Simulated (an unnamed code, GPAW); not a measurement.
# MoS2: second-harmonic generation and kin

Wanted: χ(2) of MoS2 below and across the gap. The cell is first relaxed with the unnamed code.

Main program and level: GPAW 26.7.0; DFT, LDA, plane-wave PAW (GPAW data sets), scalar-relativistic, independent-particle second-harmonic generation.

## 1. Starting point

The cell holds 3 atoms: 1 Mo and 2 S. Its edges and angles: a = 3.169 Å, b = 3.169 Å, c = 30.061 Å, α = 90.0°, β = 90.0°, γ = 120.0°. It derives from MoS2. One layer cut from layered MoS2. Vacuum lies along c. The height across the vacuum is the one that the program set for its solve, not the one typed.

## 2. Relaxation

The structure was built or cut out here, so it is relaxed before any spectrum is computed.

This step: DFT, LDA, plane-wave PAW, default files, scalar-relativistic, relaxation (unnamed code).

The input, input.yaml:

```yaml
crystal:
  lattice:
    - [3.169, 0.0, 0.0]
    - [-1.5845, 2.7444345, 0.0]
    - [0.0, 0.0, 19.130296]
  atoms:
    - { symbol: Mo, position: [0.0, 0.0, 0.5] }
    - { symbol: S, position: [0.66666667, 0.33333333, 0.41818485] }
    - { symbol: S, position: [0.66666667, 0.33333333, 0.58181515] }
  periodic: [true, true, false]
kpoints:
  mp_grid: { grid: [8, 8, 1] }
scf:
  occupations: { method: fermi_dirac, width: 0.05 }
hamiltonian:
  xc: lda
output:
  forces: true
  stress: true
  write_density: true
  write_potential: true
  elf: true
  volumetric_format: npy
relax:
  f_tol: 0.02
  max_steps: 50
  cell: {}
```

On the command line:

```sh
dft run input.yaml --threads 1 --pin off --max-ram 4096MiB --backend cpu --events-out ev --progress --plain --runs-dir out
```

Numbers of over 12 decimals in the logs are rounded to 6 here.

The program printed:

```text
[...]
F+E_penalty+E_count = -6584.77724957 eV   max|allowed force component| = 1.013e-2 eV/Å   (the final SCF, on the basis selected at the relaxed cell)
  cell:  # Å, volume = 253.4188 Å³
    - [3.120006, 0.0, 0.0]
    - [-1.560003, 2.702004, 0.0]
    - [0.0, 0.0, 30.060592]
  atoms:
    - { symbol: Mo, position: [-2.4671622953265834e-17, -4.934324549294137e-17, 0.318196] }
    - { symbol: S, position: [0.666667, 0.333333, 0.266524] }
    - { symbol: S, position: [0.666667, 0.333333, 0.369868] }
[key lines of the parts left out:]
SCF converged after 7 iterations
Free energy (F): -6584.777250 eV
Fermi energy:    -5.222067 eV
P = ½ c Tr σ = -0.0248 N/m
```

The job ended after 19 s (1 thread of Arm Neoverse V2, shared host; peak memory 0.38 GiB).

With the open boundary the program solves in a cell lengthened to 30.1 Å along the normal; volumes below are of that cell.

The steps of the relaxation:

```csv
step,energy less that of the first step (eV),largest force component (eV/Å),volume (Å³)
1,0.0000,0.5581,261.44
2,-0.0389,0.0789,252.58
3,-0.0394,0.0102,253.42
4*,-0.0393,0.0101,253.42
```

Relaxation steps marked * repeat the geometry before them on a plane-wave basis chosen anew for their cell, so energy and pressure can jump there.

Forces are held to the 12 operations that the run works with; a distortion that breaks them can't arise in this run.

```csv
cell as run,before,after,change
a (Å),3.169,3.120,-1.5 %
b (Å),3.169,3.120,-1.5 %
```

The atoms that moved most (Å, along periodic axes as changes of fractional coordinates times the final cell, across vacuum about the mean position):

```csv
atom,dx,dy,dz,length
S3,0.000,0.000,-0.012,0.012
S2,0.000,0.000,0.012,0.012
```

Final coordinates:

```cif
data_structure
_symmetry_space_group_name_H-M 'P 1'
_symmetry_Int_Tables_number 1
_cell_length_a 3.1200
_cell_length_b 3.1200
_cell_length_c 30.0606
_cell_angle_alpha 90.000
_cell_angle_beta 90.000
_cell_angle_gamma 120.000
_cell_volume 253.42
loop_
_atom_site_label
_atom_site_type_symbol
_atom_site_fract_x
_atom_site_fract_y
_atom_site_fract_z
_atom_site_occupancy
Mo1 Mo 0.00000 0.00000 0.31820 1
S2 S 0.66667 0.33333 0.26652 1
S3 S 0.66667 0.33333 0.36987 1
```

The relaxation ends with a largest force component of 0.010 eV/Å.

## 3. Ground state

The self-consistent density comes first; it also tells whether there is a gap, which decides the occupations and the need for a Drude term.

This step: DFT, LDA, plane-wave PAW (GPAW data sets), scalar-relativistic, ground state (GPAW 26.7.0).

The cell differs from the one that the last finished run ended in (c 30.061 → 19.130 Å).

The input, gs.py:

```python
from ase import Atoms
from ase.dft.bandgap import bandgap
from gpaw import GPAW, PW, FermiDirac

atoms = Atoms(['Mo', 'S', 'S'],
              cell=[[3.12000556, 0.00000000, 0.00000000],
                    [-1.56000278, 2.70200407, 0.00000000],
                    [0.00000000, 0.00000000, 19.13029600]],
              scaled_positions=[[1.00000000, 1.00000000, 0.50000000],
                                [0.66666667, 0.33333333, 0.41880454],
                                [0.66666667, 0.33333333, 0.58119546]],
              pbc=[True, True, False])
atoms.calc = GPAW(mode=PW(500), xc='LDA', kpts={'size': (8, 8, 1), 'gamma': True},
                  occupations=FermiDirac(0.05), maxiter=150, txt='gs.txt')
print('energy (eV)', atoms.get_potential_energy())
print('Fermi level (eV)', atoms.calc.get_fermi_level())
print('valence electrons', atoms.calc.get_number_of_electrons())
print('gap (eV)', bandgap(atoms.calc, output=None)[0])
print('direct gap (eV)', bandgap(atoms.calc, direct=True, output=None)[0])
atoms.calc.write('gs.gpw')
```

On the command line:

```sh
OMP_NUM_THREADS=1 python gs.py
```

The program printed:

```text
__  _  _
 | _ |_)|_||  |
 |__||  | ||/\| - 26.7.0

Versions:
  Python: 3.12.14
  ASE:    3.29.0
  Numpy:  2.5.5
  Scipy:  1.18.1
  Libxc:  7.0.0

Input parameters:
  mode=PW(ecut=500.0),
  kpts=MonkhorstPack(size=(8, 8, 1), gamma=True),
  maxiter=150,
  occupations=Occupations(name='fermi-dirac', width=0.05, fixmagmom=False),
  xc=XC(name='LDA')

Diagonalizing LCAO Hamiltonian
Converting LCAO to pw mode

       S
[...]
|         18 |         4.108 |     0.000 |
|         19 |         4.689 |     0.000 |

Gap: 2.136 eV
Transition (v -> c):
  (s=0, k=0, n=12, [0.00, 0.00, 0.00]) -> (s=0, k=16, n=13, [0.38, 0.38, 0.00])
Direct/indirect transitions are different
Direct gap: 2.162 eV
Transition at: (s=0, k=12, n=12, [0.25, 0.38, 0.00])
vacuum-level: 4.453  # V

--- standard output ---
energy (eV) -24.745273
Fermi level (eV) -0.775703
valence electrons 26.0
gap (eV) 2.136403
direct gap (eV) 2.162395
[key lines of the parts left out:]
Converged in 10 steps
Free energy:     -24.745273
dipole moment: (-2.212054, -12.233068, 0.000006)  # |e|*Ang
```

Numbers from this step:

- energy: -24.75 eV
- Fermi energy: -0.7757 eV
- gap on the k-mesh: 2.136 eV
- direct gap on the mesh: 2.162 eV
- electrons: 26

There is a gap, 2.14 eV on this mesh (points off the mesh can give less).

## 4. Momentum matrix elements

First the matrix elements, on the mesh without point-group folding.

This step: DFT, LDA, plane-wave PAW (GPAW data sets), scalar-relativistic, bands at fixed density, momentum matrix elements (GPAW 26.7.0).

The input, nlo.py:

```python
from ase.dft.bandgap import bandgap
from gpaw import GPAW, FermiDirac
from gpaw.nlopt.matrixel import make_nlodata

calc = GPAW('gs.gpw').fixed_density(kpts={'size': (24, 24, 1), 'gamma': True}, nbands=32, convergence={'bands': 26},
                                    occupations=FermiDirac(0.001), symmetry={'point_group': False, 'time_reversal': True}, txt='nlo.txt')
print('gap (eV)', bandgap(calc, output=None)[0])
print('direct gap (eV)', bandgap(calc, direct=True, output=None)[0])
print('top band over the Fermi level (eV)', min(calc.get_eigenvalues(kpt=k)[25] for k in range(len(calc.get_ibz_k_points()))) - calc.get_fermi_level())
calc.write('nlo.gpw', mode='all')
make_nlodata('nlo.gpw', ni=1, nf=26).write('mml.npz')
```

On the command line:

```sh
OMP_NUM_THREADS=1 python nlo.py
```

The program printed:

```text
Diagonalizing LCAO Hamiltonian
Converting LCAO to pw mode
convergence criteria:
- Maximum integral of absolute [eigenst]ate change: 4e-08 eV^2 / valence electron
maximum number of iterations: 150

SCF iterations
|iter     |      energy | eigst |  dens |
|iter:   1||             | +2.35 |       |
|iter:   2||             | +1.06 |       |
|iter:   3||             | +0.16 |       |
[...]
|iter:  10||             | -6.28 |       |
|iter:  11||             | -6.93 |       |
|iter:  12||             | -7.48c|       |
SCF steps: 12
  __  _  _
 | _ |_)|_||  |
[...]
Versions:
  Python: 3.12.14
  ASE:    3.29.0
  Numpy:  2.5.5
  Scipy:  1.18.1
  Libxc:  7.0.0

Input parameters:
  mode=PW(ecut=500.0),
  convergence={'bands': 26},
  gpts=array([ 18,  18, 100]),
  kpts=MonkhorstPack(size=(24, 24, 1), gamma=True),
  maxiter=150,
  nbands=32,
  occupations=Occupations(name='fermi-dirac', width=0.001, fixmagmom=False),
  parallel={},
  symmetry=Symmetry(point_group=False),
  xc=XC(name='LDA')

--- standard output ---
gap (eV) 1.846895
direct gap (eV) 1.846895
top band over the Fermi level (eV) 9.958663
Calculating momentum matrix elements for spin channel 0.
```

Numbers from this step:

* direct gap on the mesh: 1.847 eV

## 5. Second-harmonic generation

The second-order response, which needs sums over three bands.

This step: DFT, LDA, plane-wave PAW (GPAW data sets), scalar-relativistic, independent-particle second-harmonic generation (GPAW 26.7.0).

The input, shg.py:

```python
import numpy as np
from gpaw.mpi import world
from gpaw.nlopt.basic import NLOData
from gpaw.nlopt.shg import get_shg

nlodata = NLOData.load('mml.npz', comm=world)
w = np.linspace(0.05, 6, 121)
for pol in ['xxy']:
    x = get_shg(nlodata, freqs=w, eta=0.1, pol=pol, eshift=0, gauge='lg', out_name=f'shg_{pol}.npy')
    np.savetxt(f'shg_{pol}.txt', np.c_[w, x[1].real * 1e12, x[1].imag * 1e12], fmt='%.5g', header='eV, Re and Im chi(2) in pm/V')
```

On the command line:

```sh
OMP_NUM_THREADS=1 python shg.py
```

The program printed:

```text

--- standard output ---
Calculating SHG spectrum (in 1 cores).
Calculation in the lg gauge for element xxy.
```

This step gave:

| Item | Value |
| --- | --- |
| largest chi(2) component at low energy | 72.23 nm pm/V |
| largest chi(2) at a resonance | 485.0 nm pm/V |

The |χ(2)(−2ω;ω,ω)|, xxy by pump photon energy:

```csv
pump photon energy (eV),"|χ(2)(−2ω;ω,ω)|, xxy (nm pm/V)"
0.2,75.3
0.4,86.5
0.6,112
0.8,176
1.0,258
1.2,238
1.4,414
1.6,218
1.8,296
2.0,421
2.2,417
2.4,322
2.6,383
2.8,484
3.0,344
3.2,436
3.4,277
3.6,174
3.8,147
4.0,55.7
4.2,91.4
4.4,81.5
4.6,59.0
4.8,56.2
5.0,31.4
5.2,23.9
5.4,42.7
5.6,44.7
5.8,49.6
6.0,54.5
```

## 6. Scissors in SHG of 1 eV

A scissors shift moves all empty bands up rigidly, as a cheap stand-in for the quasiparticle correction.

The input, shg.py:

```python
import numpy as np
from gpaw.mpi import world
from gpaw.nlopt.basic import NLOData
from gpaw.nlopt.shg import get_shg

nlodata = NLOData.load('mml.npz', comm=world)
w = np.linspace(0.05, 6, 121)
for pol in ['xxy']:
    x = get_shg(nlodata, freqs=w, eta=0.1, pol=pol, eshift=1, gauge='lg', out_name=f'shg_{pol}.npy')
    np.savetxt(f'shg_{pol}.txt', np.c_[w, x[1].real * 1e12, x[1].imag * 1e12], fmt='%.5g', header='eV, Re and Im chi(2) in pm/V')
```

On the command line:

```sh
OMP_NUM_THREADS=1 python shg.py
```

The program printed:

```text

--- standard output ---
Calculating SHG spectrum (in 1 cores).
Calculation in the lg gauge for element xxy.
```

Numbers from this step:

```
largest chi(2) component at low energy : 31.71 nm pm/V
largest chi(2) at a resonance          : 332.2 nm pm/V
```

|χ(2)(−2ω;ω,ω)|, xxy against pump photon energy:

```csv
pump photon energy (eV),"|χ(2)(−2ω;ω,ω)|, xxy (nm pm/V)"
0.25,32.8
0.50,36.7
0.75,44.7
1.00,61.3
1.25,103
1.50,178
1.75,196
2.00,258
2.25,154
2.50,308
2.75,300
3.00,267
3.25,225
3.50,252
3.75,218
4.00,196
4.25,187
4.50,115
4.75,92.6
5.00,52.5
5.25,101
5.50,77.2
5.75,82.8
6.00,47.9
```

The low-energy χ(2) xxy goes from 72.2 to 31.7 nm pm/V.

## 7. What came out

| Item | Value |
| --- | --- |
| largest chi(2) component at low energy (second-harmonic generation, xxy) | 72.2 nm pm/V |
| largest chi(2) component at low energy (scissors in SHG of 1 eV, xxy) | 31.7 nm pm/V |

What this shows: χ(2) at low energy, read on the largest component that both runs hold, moves in “scissors in SHG of 1 eV” (-56 %). The largest component at low energy is 72.2 nm pm/V; the highest resonance of the components run reaches 485 nm pm/V on the program's fine grid, a height that hangs on mesh and broadening. Heights and fine structure depend on the k-mesh and the broadening typed. These are independent-particle sums without local fields or excitons; the scissors shift is typed, and χ(2) falls as the gap grows. The scripts print values over the cell's volume; the tables give them times the cell height, 1.91 nm. Besides steps told in other documents, this task had 1 run with a known fault of program or setting; those not told in a step above aren't shown.

[Machine, clock and banner lines and Python warnings are left out of the logs.]

[Logs are printed without paths, hosts, clocks, repeated set-up lines and the standing remarks that a program may print on its own settings, such as how far it seeks lower states.]

[Hosts, paths, dates, database ids (printed as entryN), source tags and the programs' standing remarks are cut or masked in the printed files.]
